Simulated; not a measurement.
# GdSi2Ni2: parallel and opposed starts, part 2 of 2

Does GdSi2Ni2 prefer parallel or opposed moments?

Plane-wave spin-polarised DFT; first run at PBEsol with U = 6 eV on Gd f; each input names its own settings.

So far, largest site moment (μB): step 2 (start 1: ferro +++) 7.07; step 3 (start moments [7.0, 0.0, 0.0, 1.0, -1.0] μB, initial order …) 7.07.

In doubt: couplings from runs with rigid moments are approximate, which bears on exchange couplings and what follows from them.

### 4. Run 3 (antiferro q=(0,1/2,0) +−−++−)

Level of this step: PBEsol with U = 6 eV on Gd f; plane-wave spin-polarised DFT, collinear, default PAW files, self-consistent single point.

Wavevectors q are in fractions of the reciprocal vectors of the first cell as typed.

This order needs a doubled cell of 10 atoms.

The input, input.yaml:

```yaml
crystal:
  lattice:
    - [-1.98451764, 1.98451764, 4.7653204]
    - [3.96903528, -3.96903528, 9.5306408]
    - [1.98451764, 1.98451764, -4.7653204]
  atoms:
    - { symbol: Gd, position: [0.0, 0.0, 0.0], spin: 7.0 }
    - { symbol: Gd, position: [0.0, 0.5, 0.0], spin: -7.0 }
    - { symbol: Si, position: [0.62875996, 0.31437998, 0.0] }
    - { symbol: Si, position: [0.62875996, 0.81437998, 0.0] }
    - { symbol: Si, position: [0.37124004, 0.18562002, 0.0] }
    - { symbol: Si, position: [0.37124004, 0.68562002, 0.0] }
    - { symbol: Ni, position: [0.25, 0.375, 0.5], spin: -1.0 }
    - { symbol: Ni, position: [0.25, 0.875, 0.5], spin: 1.0 }
    - { symbol: Ni, position: [0.75, 0.125, 0.5], spin: 1.0 }
    - { symbol: Ni, position: [0.75, 0.625, 0.5], spin: -1.0 }
magnetization:
  spin_polarized: true
kpoints:
  mp_grid: { grid: [16, 8, 16] }
hamiltonian:
  xc: pbesol
  hubbard:
    sites: [{ species: Gd, l: f, u_eff: 6.0 }]
    projectors: ortho-atomic
scf:
  occupations: { method: fermi_dirac, width: 0.1 }
  lower_state_search: "off"
checkpoint:
  write: ground.run
  compress: false
  write_wavefunctions: false
  write_every: 100000
```

Started as:

```sh
$ dft run input.yaml --threads 4 --pin off --max-ram 15360MiB --backend cpu --events-out ev --progress --plain --runs-dir out
```

Numbers of over 12 decimals in the logs are rounded to 6 here.

Log:

```text
Engine: dft, aarch64-unknown-linux-gnu
Pseudopotentials: kind: paw
Pseudopotential: Gd, paw, valence charge 18, recommended cutoff 420 eV (normal), Gd.paw
Pseudopotential: Si, paw, valence charge 4, recommended cutoff 420 eV (normal), Si.paw
Pseudopotential: Ni, paw, valence charge 18, recommended cutoff 420 eV (normal), Ni.paw
Functional definition: PBEsol
  exchange = pbesol_x
  correlation = pbesol_c
Crystal: 10 atoms, lattice volume = 150.138 Å³
Basis set: ecut = 420 eV, 2933 PW (Γ)
[...]
SCF iter  17: F=-44170.543136 eV  HF=-44170.543136 eV  |F-HF|=6.48e-8  |Δ(HF+E_count)|=   1.76e-8  Δρ=5.04e-6 (↑5.04e-6 ↓2.77e-6)  dr2=4.94e-8  dr2_m=5.94e-9  M=-0.000 μB ∫|m|=14.548 μB  β_m=0.79  ethr=8.06e-11  ⟨swp⟩=2.7  Hψ=277384  notcnv=0
iter 18 met the thresholds in force, and the SCF goes on: an eigenvalue changes by 0.55 meV, over its tolerance of 0.50 meV (output.eigenvalues, Limitations)
SCF iter  18: F=-44170.543136 eV  HF=-44170.543136 eV  |F-HF|=2.36e-8  |Δ(HF+E_count)|=   3.85e-9  Δρ=2.56e-6 (↑1.44e-6 ↓2.56e-6)  dr2=1.97e-8  dr2_m=8.38e-10  M=-0.000 μB ∫|m|=14.548 μB  β_m=1.00  ethr=3.99e-11  ⟨swp⟩=1.7  Hψ=234472  notcnv=0
Mixer restart at iter 18: flushing history
```

Elapsed: 7.3 min, on 4 threads of Arm Neoverse V2, shared host; peak memory 9.9 GiB.

Residual by cycle:

cycle, log10 residual and a bar from the least value:
```
        1        1.1 ##############################
        3       -0.2 #########################
        4       -0.9 #######################
        6       -1.0 #######################
        7       -1.6 #####################
        9       -0.1 ##########################
       10       -1.6 #####################
       12       -1.9 ####################
       13       -3.7 ##############
       15       -5.5 ########
       16       -6.0 ######
       18       -7.7
```

The run was cut off at its time limit.

After 18 cycles the residual stands at 2.0e-8.

### 5. Start 4: antiferro q=(0,0,1/2) +−+−+−

A self-consistent run from these starting moments shows which magnetic state they lead to.

This order needs a doubled cell of 10 atoms.

input.yaml, the sections that differ from step 4:

```yaml
crystal:
  lattice:
    - [-1.98451764, 1.98451764, 4.7653204]
    - [1.98451764, -1.98451764, 4.7653204]
    - [3.96903528, 3.96903528, -9.5306408]
  atoms:
    - { symbol: Gd, position: [0.0, 0.0, 0.0], spin: 7.0 }
    - { symbol: Gd, position: [0.0, 0.0, 0.5], spin: -7.0 }
    - { symbol: Si, position: [0.62875996, 0.62875996, 0.0] }
    - { symbol: Si, position: [0.62875996, 0.62875996, 0.5] }
    - { symbol: Si, position: [0.37124004, 0.37124004, 0.0] }
    - { symbol: Si, position: [0.37124004, 0.37124004, 0.5] }
    - { symbol: Ni, position: [0.25, 0.75, 0.25], spin: 1.0 }
    - { symbol: Ni, position: [0.25, 0.75, 0.75], spin: -1.0 }
    - { symbol: Ni, position: [0.75, 0.25, 0.25], spin: 1.0 }
    - { symbol: Ni, position: [0.75, 0.25, 0.75], spin: -1.0 }
kpoints:
  mp_grid: { grid: [16, 16, 8] }
# magnetization, hamiltonian, scf, checkpoint: as in step 4
```

Log:

```text
[...]
Crystal: 10 atoms, lattice volume = 150.138 Å³
Basis set: ecut = 420 eV, 2933 PW (Γ)
Bands: 86, of which v1, the nominal top of the filled ones, is band 62 counted from 1 (61 counted from 0)
Symmetry: 4 space group operations
[...]
k-points: 333 of 2048 (time reversal used)
[...]
Starting moments: Σ|m| = 18 μB on 6 of 10 sites
[...]
Free energy (F): -44170.545693 eV
[...]
Internal energy: -44170.336951 eV  (E = F + TS)
E sigma→0 (E₀):  -44170.441322 eV
Entropy (-TS):   -0.208742 eV (-20.874 meV/atom)
Fermi energy:    14.446222 eV
[...]
Occupation matrices written to <dir>
[key lines of the parts left out:]
SCF converged after 18 iterations
Magnetization: 0.0000 μB (62.0000 up, 62.0000 down)
```

Run time: 6.7 min. Hardware: 4 threads; peak memory 6.5 GiB; 27 min of CPU time.

The run ends antiferromagnetic, with moments up to 7.08 μB; some typed moments fell under 0.15 μB, 0.710 meV an atom below the first run in free energy.

### 6. Order 5, typed as antiferro q=(0,0,1/2) +−+−−+

The cell is doubled to 10 atoms to hold this order.

input.yaml, as its differences from that of step 5:

```diff
@@ -14,4 +14,4 @@
     - { symbol: Ni, position: [0.25, 0.75, 0.75], spin: -1.0 }
-    - { symbol: Ni, position: [0.75, 0.25, 0.25], spin: 1.0 }
-    - { symbol: Ni, position: [0.75, 0.25, 0.75], spin: -1.0 }
+    - { symbol: Ni, position: [0.75, 0.25, 0.25], spin: -1.0 }
+    - { symbol: Ni, position: [0.75, 0.25, 0.75], spin: 1.0 }
 magnetization:
```

Log:

```text
[...]
Crystal: 10 atoms, lattice volume = 150.138 Å³
Basis set: ecut = 420 eV, 2933 PW (Γ)
Bands: 86, of which v1, the nominal top of the filled ones, is band 62 counted from 1 (61 counted from 0)
Symmetry: 4 space group operations
[...]
k-points: 586 of 2048
[...]
Starting moments: Σ|m| = 18 μB on 6 of 10 sites
[...]
Free energy (F): -44170.545693 eV
[...]
Internal energy: -44170.336952 eV  (E = F + TS)
E sigma→0 (E₀):  -44170.441323 eV
Entropy (-TS):   -0.208741 eV (-20.874 meV/atom)
Fermi energy:    14.446216 eV
[...]
Occupation matrices written to <dir>
[key lines of the parts left out:]
SCF converged after 18 iterations
Magnetization: -0.0000 μB (62.0000 up, 62.0000 down)
```

Run time: 7 min. Hardware: 4 threads; peak memory 10 GiB; 28 min of CPU time.

The run ends antiferromagnetic, with moments up to 7.08 μB; some typed moments fell under 0.15 μB, 0.710 meV an atom below the first run in free energy.

### 7. The states side by side

Lowest of the starts tried; no proof of the ground state; magnetic atoms are those with over 0.25 μB in the lowest state with moments; «order kept» is no where a typed moment turned over or fell under 0.15 μB. Ranking, by row:

```csv
typed order,final state,order kept,energy over the lowest (meV an atom),energy (meV a magnetic atom),largest moment (μB),net moment (μB a cell),atoms
"antiferro q=(0,0,1/2) +-+--+",antiferromagnetic,no,0,0,7.079,0,10
"antiferro q=(0,0,1/2) +-+-+-",antiferromagnetic,no,0,0,7.079,0,10
ferri ++-,ferromagnetic,no,0.71,3.551,7.07,7.231,5
ferro +++,ferromagnetic,no,0.71,3.551,7.07,7.231,5
```

### 8. Outcome

```json
{
 "lowest state found": "antiferromagnetic (typed antiferro q=(0,0,1/2) +−+−−+)",
 "largest site moment in that state": "7.08 μB",
 "net moment a cell in that state": "0 μB",
 "next state": "ferromagnetic, 3.55 meV a magnetic atom higher"
}
```

Of the runs that finished, the antiferromagnetic state from the start «antiferro q=(0,0,1/2) +−+−−+» lies lowest, with moments up to 7.08 μB, 3.6 meV a magnetic atom below the next, a ferromagnetic state. A coupling run on the lowest state with moments reads a negative rotation (-0.25 meV a cell at q = (0.45, -0.45, 0.20) of its cell, a point of a coarse mesh), so another order, collinear or not, may lie lower; for orders in the ranking the self-consistent energies outweigh this reading. Not in the ranking, since the run did not finish: «antiferro q=(0,1/2,0) +−−++−».

**Limits.** Only free energies at a smearing of 0.1 eV are compared; with states at the Fermi level the differences shift at zero width. Only the starts of this study were tried, which is no proof of the ground state: further patterns and wavevectors are not in the ranking. The cell is a computed entry of a database, at its computed volume; whether it is the phase that this substance takes at low temperature was not checked, so the results belong to this structure alone. The program's own search for lower states was off in the run that this rests on. The 4f shell is half filled, so it carries no orbital moment to first order.

[Logs and program files are shortened in this print: banners, set-up blocks, solver, clock and traceback lines can be left out without a mark of their own.]

[Logs are printed without paths, hosts, clocks, repeated set-up lines and the standing remarks that a program may print on its own settings, such as how far it seeks lower states.]

[Hosts, paths, dates, database ids (printed as entryN), source tags and the programs' standing remarks are cut or masked in the printed files.]

[Where a cell is said to come from a database of computed structures, the database is the Materials Project.]
